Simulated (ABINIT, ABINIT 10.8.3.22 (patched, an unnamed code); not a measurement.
**Converging GW for BaS (Fm-3m) in ABINIT**

What does each rung of G0W0 on BaS (Fm-3m) cost, and what does it buy?

Method: LDA and many-body steps on it, plane waves, in ABINIT 10.8.3.22 (patched build).

## 1. Set-up

It takes space group Fm-3m (No. 225, cubic). The conventional cell has a = 6.388 Å, b = 6.388 Å, c = 6.388 Å, α = 90.00°, β = 90.00°, γ = 90.00°. Ba has 6 S at 3.19 Å nearest. S has 6 Ba at 3.19 Å nearest. Farther neighbours and most contacts between anions are not listed.

The cell and positions come from the Crystallography Open Database and are kept as given unless a step says otherwise. Spin-orbit coupling is left out unless a step names it.

## 2. Empty states on the mesh, 4×4×4 mesh, 123 bands

This step: ABINIT 10.8.3.22 (patched build); DFT, LDA, plane waves, norm-conserving pseudopotentials.

The sums over transitions need many empty states on a uniform mesh; this step solves for them.

Input file run.abi:

```
acell 3*1.0 Angstrom
rprim 
  0.000000000000 3.193750000000 3.193750000000
  3.193750000000 0.000000000000 3.193750000000
  3.193750000000 3.193750000000 0.000000000000
ntypat 2
znucl 56 16
natom 2
typat 1 2
xred 
  0.000000000000 0.000000000000 0.000000000000
  0.500000000000 0.500000000000 0.500000000000
pp_dirpath "pseudos"
pseudos "Ba.upf, S.upf"
ecut 21
ngkpt 4 4 4
nshiftk 1
shiftk 0 0 0
kptopt 1
chksymbreak 0
iscf -2
irdden 1
istwfk *1
nband 123
nbdbuf 10
tolwfr 1e-09
nstep 60
prtvol 0
indata_prefix "in"
outdata_prefix "out"
tmpdata_prefix "tmp"
```

Command:

```console
abinit run.abi > log
```

Numbers of over 12 decimals in the logs are rounded to 6 here.

What it wrote:

```text
.Version 10.8.3.22 of ABINIT. v10.8.2 released Aug 2026.

 Symmetries : space group Fm -3 m (#225); Bravais cF (face-center cubic)
[... echo of the input left out ...]
== DATASET  1 ==================================================================
-   mpi_nproc: 1, omp_nthreads: -1 (-1 if OMP is not activated)

--- !DatasetInfo
iteration_state: {dtset: 1, }
dimensions: {natom: 2, nkpt: 8, mband: 123, nsppol: 1, nspinor: 1, nspden: 1, mpw: 2085, }
cutoff_energies: {ecut:  21.0, pawecutdg:  -1.0, }
[...]
2.53171    2.53171    2.55404    2.55404    2.59223    2.59223    2.59223    2.62944
   2.71126    2.73811    2.78318    2.78318    2.83139    2.83139    2.83139    2.85553
   2.85553    2.85553    3.06004
 prteigrs : prtvol=0 or 1, do not print more k-points.

== END DATASET(S) ==============================================================
================================================================================

 -outvars: echo values of variables after computation  --------
            nband         123
             nkpt           8
          spgroup         225
 [... the other variables as echoed above ...]

 Calculation completed.
```

Wall time 42 s (1 MPI rank of Arm Neoverse V2, shared host); peak memory 0.09 GiB.

This step gave:

```yaml
gap: 1.948 eV
k_of_the_valence_top: 0, 0, 0
k_of_the_conduction_bottom: 0.5, 0.5, 0
least_direct_gap: 2.079 eV
k_points_computed: 8
lowest_point_of_the_top_converged_band_above_the_valence_top: 70.2808 eV
```

On this mesh the gap is 1.948 eV.

The density comes from a self-consistent run that is not shown.

## 3. Screening, 4×4×4 mesh, 21 bands, screening to 62.6 eV

The RPA dielectric matrix is built and inverted for each q.

This step: RPA screening on LDA, plane waves, norm-conserving pseudopotentials.

run.abi, as its differences from that of step 2:

```diff
@@ -20,10 +20,11 @@
 chksymbreak 0
-iscf -2
-irdden 1
 istwfk *1
-nband 123
-nbdbuf 10
-tolwfr 1e-09
-nstep 60
-prtvol 0
+occopt 1
+irdwfk 1
+optdriver 3
+nband 21
+ecuteps 2.3
+inclvkb 2
+awtr 1
+symchi 1
 indata_prefix "in"
```

Command:

```console
abinit run.abi > log
```

What it wrote:

```text
.Version 10.8.3.22 of ABINIT. v10.8.2 released Aug 2026.

 Symmetries : space group Fm -3 m (#225); Bravais cF (face-center cubic)
[... echo of the input left out ...]
== DATASET  1 ==================================================================
-   mpi_nproc: 1, omp_nthreads: -1 (-1 if OMP is not activated)

--- !DatasetInfo
iteration_state: {dtset: 1, }
dimensions: {natom: 2, nkpt: 8, mband: 21, nsppol: 1, nspinor: 1, nspden: 1, mpw: 2085, }
cutoff_energies: {ecut:  21.0, pawecutdg:  -1.0, }
electrons: {nelect:   1.60000000E+01, charge:   0.00000000E+00, occopt:   1.00000000E+00, tsmear:   1.00000000E-02, }

 SCREENING: Calculation of the susceptibility and dielectric matrices

 Based on a program developped by R.W. Godby, V. Olevano, G. Onida, and L. Reining.
 Incorporated in ABINIT by V. Olevano, G.-M. Rignanese, and M. Torrent.
.Using double precision arithmetic ; gwpc =  8

[... cell and pseudopotentials left out ...]
--------------------------------------------------------------------------------

 ==== K-mesh for the wavefunctions ====
 Number of points in the irreducible wedge :     8
[... list of points left out ...]
 Together with 48 symmetry operations and time-reversal symmetry
 yields    64 points in the full Brillouin Zone.

 ==== Q-mesh for the screening function ====
 Number of points in the irreducible wedge :     8
[... list of points left out ...]
 Together with 48 symmetry operations and time-reversal symmetry
 yields    64 points in the full Brillouin Zone.

 setmesh: FFT mesh size selected  =    24x   24x   24
          total number of points  =        13824

 vcoul_init : cutoff-mode = AUXILIARY_FUNCTION
 q-points for optical limit:   1
     1)      0.000010    0.000020    0.000030

- screening: taking advantage of time-reversal symmetry
- Maximum band index for partially occupied states nbvw = 8
- Remaining bands to be divided among processors   nbcw = 13
- Number of bands treated by each node ~13

 Number of electrons calculated from density =   16.0000; Expected =   16.0000
 average of density, n =  0.036391
 r_s =    1.8720
 omega_plasma =   18.4014 [eV]

 calculating chi0 at frequencies [eV] :
  1    0.000000E+00    0.000000E+00
  2    0.000000E+00    1.840140E+01

--------------------------------------------------------------------------------
  q-point number  1        q = ( 0.000000, 0.000000, 0.000000) [r.l.u.]
--------------------------------------------------------------------------------
[... chi0 elements left out ...]
 For q-point:  0.000010 0.000020 0.000030
  dielectric constant =   5.0828
  dielectric constant without local fields =   5.9623

  Average fulfillment of the sum rule on Im[epsilon] for q-point    1 :     31.37  [%]
[... wings left out ...]
  q-point number  2        q = ( 0.250000, 0.000000, 0.000000) [r.l.u.]
--------------------------------------------------------------------------------
[... chi0 elements left out ...]
  Average fulfillment of the sum rule on Im[epsilon] for q-point    2 :     70.16  [%]

 [... 6 further q-points ...]
```

Wall time 4.4 s (1 MPI rank); peak memory 0.11 GiB.

This step gave:

```yaml
eps_infinity_with_local_fields_on_this_mesh_along_the_program_s_q_direction: 5.083
the_same_without_local_fields: 5.962
plasma_frequency: 18.40 eV
plane_waves_in_the_screening_matrix: 65
```

Local fields lower ε∞ by 15 %.

## 4. 21 bands, 62.6 eV

The self-energy is evaluated for the states that the input lists, and the levels follow from it, in one-shot runs by the linearised quasiparticle equation.

This step: G0W0 on LDA, plane waves, norm-conserving pseudopotentials.

run.abi, as its differences from that of step 3:

```diff
@@ -23,8 +23,17 @@
 irdwfk 1
-optdriver 3
+optdriver 4
 nband 21
+gwcalctyp 0
+ecutsigx 21
+symsigma 1
+nkptgw 2
+kptgw 
+  0.0000000000 0.0000000000 0.0000000000
+  0.5000000000 0.5000000000 0.0000000000
+bdgw 
+  6 12
+  7 10
 ecuteps 2.3
-inclvkb 2
-awtr 1
-symchi 1
+irdscr 1
+ppmodel 1
 indata_prefix "in"
```

Command:

```console
abinit run.abi > log
```

What it wrote:

```text
.Version 10.8.3.22 of ABINIT. v10.8.2 released Aug 2026.

 Symmetries : space group Fm -3 m (#225); Bravais cF (face-center cubic)
[... echo of the input left out ...]
== DATASET  1 ==================================================================
-   mpi_nproc: 1, omp_nthreads: -1 (-1 if OMP is not activated)

--- !DatasetInfo
iteration_state: {dtset: 1, }
dimensions: {natom: 2, nkpt: 8, mband: 21, nsppol: 1, nspinor: 1, nspden: 1, mpw: 2085, }
cutoff_energies: {ecut:  21.0, pawecutdg:  -1.0, }
electrons: {nelect:   1.60000000E+01, charge:   0.00000000E+00, occopt:   1.00000000E+00, tsmear:   1.00000000E-02, }

 SIGMA: Calculation of the GW corrections

 Based on a program developped by R.W. Godby, V. Olevano, G. Onida, and L. Reining.
 Incorporated in ABINIT by V. Olevano, G.-M. Rignanese, and M. Torrent.
.Using double precision arithmetic ; gwpc =  8

[... cell and pseudopotentials left out ...]
--------------------------------------------------------------------------------

 ==== K-mesh for the wavefunctions ====
 Number of points in the irreducible wedge :     8
[... list of points left out ...]
 Together with 48 symmetry operations and time-reversal symmetry
 yields    64 points in the full Brillouin Zone.

 ==== Q-mesh for screening function ====
 Number of points in the irreducible wedge :     8
[... list of points left out ...]
 Together with 48 symmetry operations and time-reversal symmetry
 yields    64 points in the full Brillouin Zone.

 vcoul_init : cutoff-mode = AUXILIARY_FUNCTION
 q-points for optical limit:   1
     1)      0.000010    0.000020    0.000030
 setmesh: FFT mesh size selected  =    36x   36x   36
          total number of points  =        46656

 Number of electrons calculated from density =   16.0000; Expected =   16.0000
 average of density, n =  0.036391
 r_s =    1.8720
 omega_plasma =   18.4014 [eV]

 === KS Band Gaps ===
  >>>> For spin  1
   Minimum direct gap =   2.0788 [eV], located at k-point      :   0.5000  0.5000  0.0000
   Fundamental gap    =   1.9480 [eV], Top of valence bands at :   0.0000  0.0000  0.0000
                                       Bottom of conduction at :   0.5000  0.5000  0.0000
 SIGMA fundamental parameters:
 PLASMON POLE MODEL  1
 number of plane-waves for SigmaX                 2085
 number of plane-waves for SigmaC and W             65
 number of plane-waves for wavefunctions          2085
 number of bands                                    21
 number of independent spin polarizations            1
 number of spinorial components                      1
 number of k-points in IBZ                           8
 number of q-points in IBZ                           8
 number of symmetry operations                      48
 number of k-points in BZ                           64
 number of q-points in BZ                           64
 number of frequencies for dSigma/dE                 9
 frequency step for dSigma/dE [eV]                0.25
 number of omega for Sigma on real axis              0
 max omega for Sigma on real axis  [eV]           0.00
 zcut for avoiding poles [eV]                     0.10

 EPSILON^-1 parameters (SCR file):
 dimension of the eps^-1 matrix on file             65
 dimension of the eps^-1 matrix used                65
 number of plane-waves for wavefunctions          2085
 number of bands                                    21
 number of q-points in IBZ                           8
 number of frequencies                               2
 number of real frequencies                          1
 number of imag frequencies                          1

 matrix elements of self-energy operator (all in [eV])

 Perturbative Calculation

--- !SelfEnergy_ee
iteration_state: {dtset: 1, }
kpoint     : [   0.000,    0.000,    0.000, ]
spin       : 1
KS_gap     :    3.322
QP_gap     :    4.726
Delta_QP_KS:    1.403
data: !SigmaeeData |
     Band     E0 <VxcDFT>   SigX SigC(E0)      Z dSigC/dE  Sig(E)    E-E0       E
        6   3.496 -12.514 -15.654   2.995   0.781  -0.280 -12.627  -0.113   3.384
        7   3.496 -12.514 -15.654   2.995   0.781  -0.280 -12.627  -0.113   3.384
        8   3.496 -12.514 -15.654   2.995   0.781  -0.280 -12.627  -0.113   3.384
        9   6.819  -8.443  -4.101  -2.791   0.832  -0.202  -7.152   1.291   8.109
       10   7.243  -9.197  -4.489  -2.693   0.835  -0.198  -7.515   1.683   8.926
       11   7.243  -9.197  -4.489  -2.693   0.835  -0.198  -7.515   1.683   8.926
       12   7.243  -9.197  -4.489  -2.693   0.835  -0.198  -7.515   1.683   8.926

--- !SelfEnergy_ee
iteration_state: {dtset: 1, }
kpoint     : [   0.500,    0.500,    0.000, ]
spin       : 1
KS_gap     :    2.079
QP_gap     :    3.568
Delta_QP_KS:    1.489
data: !SigmaeeData |
     Band     E0 <VxcDFT>   SigX SigC(E0)      Z dSigC/dE  Sig(E)    E-E0       E
        7   3.366 -12.450 -15.646   3.006   0.782  -0.279 -12.598  -0.148   3.217
        8   3.366 -12.450 -15.646   3.006   0.782  -0.279 -12.598  -0.148   3.217
        9   5.444  -8.311  -4.177  -2.528   0.835  -0.198  -6.970   1.341   6.785
       10   9.358 -10.044  -4.958  -2.785   0.835  -0.197  -8.122   1.923  11.280

== END DATASET(S) ==============================================================
================================================================================

 -outvars: echo values of variables after computation  --------
           etotal      0.0000000000E+00
            nband          21
             nkpt           8
          spgroup         225
 [... the other variables as echoed above ...]

 Calculation completed.
```

It took 2.6 s on 1 MPI rank; peak memory 0.14 GiB.

This step gave:

- G0W0 gap on the points computed: 3.401 eV
- starting gap on the mesh: 1.948 eV
- k of the valence top: 0, 0, 0
- k of the conduction bottom: 0.5, 0.5, 0
- Z at the valence top: 0.781
- Z at the conduction bottom: 0.835
- least direct G0W0 gap on the computed points: 3.568 eV

The gap on the mesh goes from 1.95 eV to 3.40 eV, a correction of +1.45 eV.

## 5. Screening, 4×4×4 mesh, 51 bands, screening to 114.3 eV

This step: RPA screening on LDA, plane waves, norm-conserving pseudopotentials.

run.abi, as its differences from that of step 4:

```diff
@@ -23,17 +23,8 @@
 irdwfk 1
-optdriver 4
-nband 21
-gwcalctyp 0
-ecutsigx 21
-symsigma 1
-nkptgw 2
-kptgw 
-  0.0000000000 0.0000000000 0.0000000000
-  0.5000000000 0.5000000000 0.0000000000
-bdgw 
-  6 12
-  7 10
-ecuteps 2.3
-irdscr 1
-ppmodel 1
+optdriver 3
+nband 51
+ecuteps 4.2
+inclvkb 2
+awtr 1
+symchi 1
 indata_prefix "in"
```

Command:

```console
abinit run.abi > log
```

What it wrote:

```text
.Version 10.8.3.22 of ABINIT. v10.8.2 released Aug 2026.

 Symmetries : space group Fm -3 m (#225); Bravais cF (face-center cubic)
[... echo of the input left out ...]
== DATASET  1 ==================================================================
-   mpi_nproc: 1, omp_nthreads: -1 (-1 if OMP is not activated)

--- !DatasetInfo
iteration_state: {dtset: 1, }
dimensions: {natom: 2, nkpt: 8, mband: 51, nsppol: 1, nspinor: 1, nspden: 1, mpw: 2085, }
cutoff_energies: {ecut:  21.0, pawecutdg:  -1.0, }
electrons: {nelect:   1.60000000E+01, charge:   0.00000000E+00, occopt:   1.00000000E+00, tsmear:   1.00000000E-02, }

 SCREENING: Calculation of the susceptibility and dielectric matrices

 Based on a program developped by R.W. Godby, V. Olevano, G. Onida, and L. Reining.
 Incorporated in ABINIT by V. Olevano, G.-M. Rignanese, and M. Torrent.
.Using double precision arithmetic ; gwpc =  8

[... cell and pseudopotentials left out ...]
--------------------------------------------------------------------------------

 ==== K-mesh for the wavefunctions ====
 Number of points in the irreducible wedge :     8
[... list of points left out ...]
 Together with 48 symmetry operations and time-reversal symmetry
 yields    64 points in the full Brillouin Zone.

 ==== Q-mesh for the screening function ====
 Number of points in the irreducible wedge :     8
[... list of points left out ...]
 Together with 48 symmetry operations and time-reversal symmetry
 yields    64 points in the full Brillouin Zone.

 setmesh: FFT mesh size selected  =    25x   25x   25
          total number of points  =        15625

 vcoul_init : cutoff-mode = AUXILIARY_FUNCTION
 q-points for optical limit:   1
     1)      0.000010    0.000020    0.000030

- screening: taking advantage of time-reversal symmetry
- Maximum band index for partially occupied states nbvw = 8
- Remaining bands to be divided among processors   nbcw = 43
- Number of bands treated by each node ~43

 Number of electrons calculated from density =   16.0000; Expected =   16.0000
 average of density, n =  0.036391
 r_s =    1.8720
 omega_plasma =   18.4014 [eV]

 calculating chi0 at frequencies [eV] :
  1    0.000000E+00    0.000000E+00
  2    0.000000E+00    1.840140E+01

--------------------------------------------------------------------------------
  q-point number  1        q = ( 0.000000, 0.000000, 0.000000) [r.l.u.]
--------------------------------------------------------------------------------
[... chi0 elements left out ...]
 For q-point:  0.000010 0.000020 0.000030
  dielectric constant =   5.1074
  dielectric constant without local fields =   5.9993

  Average fulfillment of the sum rule on Im[epsilon] for q-point    1 :     67.69  [%]
[... wings left out ...]
  q-point number  2        q = ( 0.250000, 0.000000, 0.000000) [r.l.u.]
--------------------------------------------------------------------------------
[... chi0 elements left out ...]
  Average fulfillment of the sum rule on Im[epsilon] for q-point    2 :     86.51  [%]

 [... 6 further q-points ...]
```

Elapsed: 15 s, on 1 MPI rank; peak memory 0.18 GiB.

Numbers from this step:

```yaml
eps_infinity_with_local_fields_on_this_mesh_along_the_program_s_q_direction: 5.107
the_same_without_local_fields: 5.999
plasma_frequency: 18.40 eV
plane_waves_in_the_screening_matrix: 169
```

(Part 1 of 2 ends here.)

[Paths, hosts, dates, memory and timing lines, banners, echoed tables and standing remarks are left out of the program output.]

[Logs are printed without paths, hosts, clocks, repeated set-up lines and the standing remarks that a program may print on its own settings, such as how far it seeks lower states.]

[Runs of the session that timed out or met a known fault of the program may be left out.]

[Hosts, paths, dates, database ids (printed as entryN), source tags and the programs' standing remarks are cut or masked in the printed files.]

[G0W0 gaps are taken among the corrected bands and points alone; a level outside them can change the order at an edge.]

[Where the unnamed code stands beside ABINIT at settings called matched, ABINIT's density can come from a denser mesh and the files from another edition; pairs whose starting gaps differed by over 0.03 eV were left out, so agreement reads better than it is.]
